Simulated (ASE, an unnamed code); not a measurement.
# Settings and their price: rock-salt LaP, displaced supercell (64 atoms)

The cell holds 64 atoms: 32 La and 32 P. Its edges and angles: a = 12.050 Å, b = 12.050 Å, c = 12.050 Å, α = 90.0°, β = 90.0°, γ = 90.0°. It derives from LaP (rock-salt), repeated 2×2×2. Rock-salt LaP (a = 6.025 Å), 2 x 2 x 2 conventional cells; every coordinate displaced by a Gaussian of 0.09 Å.

Geometry: as built.

Reference run: Kohn-Sham DFT, PBE, PAW (set soft_2), plane waves (unnamed code), cutoff 420 eV, Γ point, gaussian smearing of 0.05 eV.

| Property | Result |
| --- | --- |
| r.m.s. force component | 0.4604 eV/Å |
| pressure | 2.414 GPa |
| spacing of highest filled and lowest empty level | 0.0273 eV |
| SCF cycles | 10 |
| time | 3 min on 4 threads of Arm Neoverse V1, shared host |

**Question.** The same geometry is run again with each of these changes. How far do the results move, and how long does each run take?
- cutoff 500 eV
- dispersion D4
- functional LDA
- k-mesh 2×2×2
- accuracy high
- own harder PAW set (600 eV)

Differences are against the plane-wave reference (Kohn-Sham DFT, PBE, PAW (set soft_2), plane waves), whose r.m.s. force component is 0.460 eV/Å. Energies are set beside the reference only for runs with its functional, potentials and electron count. The program adds a Pulay correction for the finite basis to its stress, so pressure follows the cutoff otherwise than in a code without one. Times are for 4 threads of Arm Neoverse V1, shared host. The reference's time includes Bader charges and grids, which some other runs skip.

| run | Δ force, r.m.s. (meV/Å) | share of r.m.s. force (%) | Δ energy (meV/atom) | Δ pressure (GPa) | cycles | time | host memory (GiB) |
| --- | --- | --- | --- | --- | --- | --- | --- |
| reference | - | - | - | - | 10 | 3 min | 2.2 |
| cutoff 500 eV | 0.074 | 0.016 | -0.260 | -8.0e-4 | 10 | 42 s | 2.7 |
| dispersion D4 | 3.27 | 0.710 | - | -2.07 | 10 | 34 s | 2.1 |
| functional LDA | 34.5 | 7.48 | - | -4.34 | 9 | 34 s | 2.0 |
| k-mesh 2×2×2 | 193 | 41.9 | -121 | -0.723 | 9 | 6.8 min | 5.6 |
| accuracy high | 0.007 | 0.0014 | 0 | 0 | 12 | 37 s | 2.3 |
| own harder PAW set (600 eV) | 1.08 | 0.234 | - | 0.0328 | 12 | 73 s | 3.8 |

Among the changes of functional, dispersion, potentials or spin set against this reference, functional LDA moves the forces most, by 34 meV/Å r.m.s. (7.5 %). Among numerical settings the force difference runs from 0.007 meV/Å (accuracy high) to 193 meV/Å (k-mesh 2×2×2). The tighter setting k-mesh 2×2×2 moves forces by 42 %, so the reference isn't converged in that respect. 

[Hosts, paths, dates, database ids (printed as entryN), source tags and the programs' standing remarks are cut or masked in the printed files.]
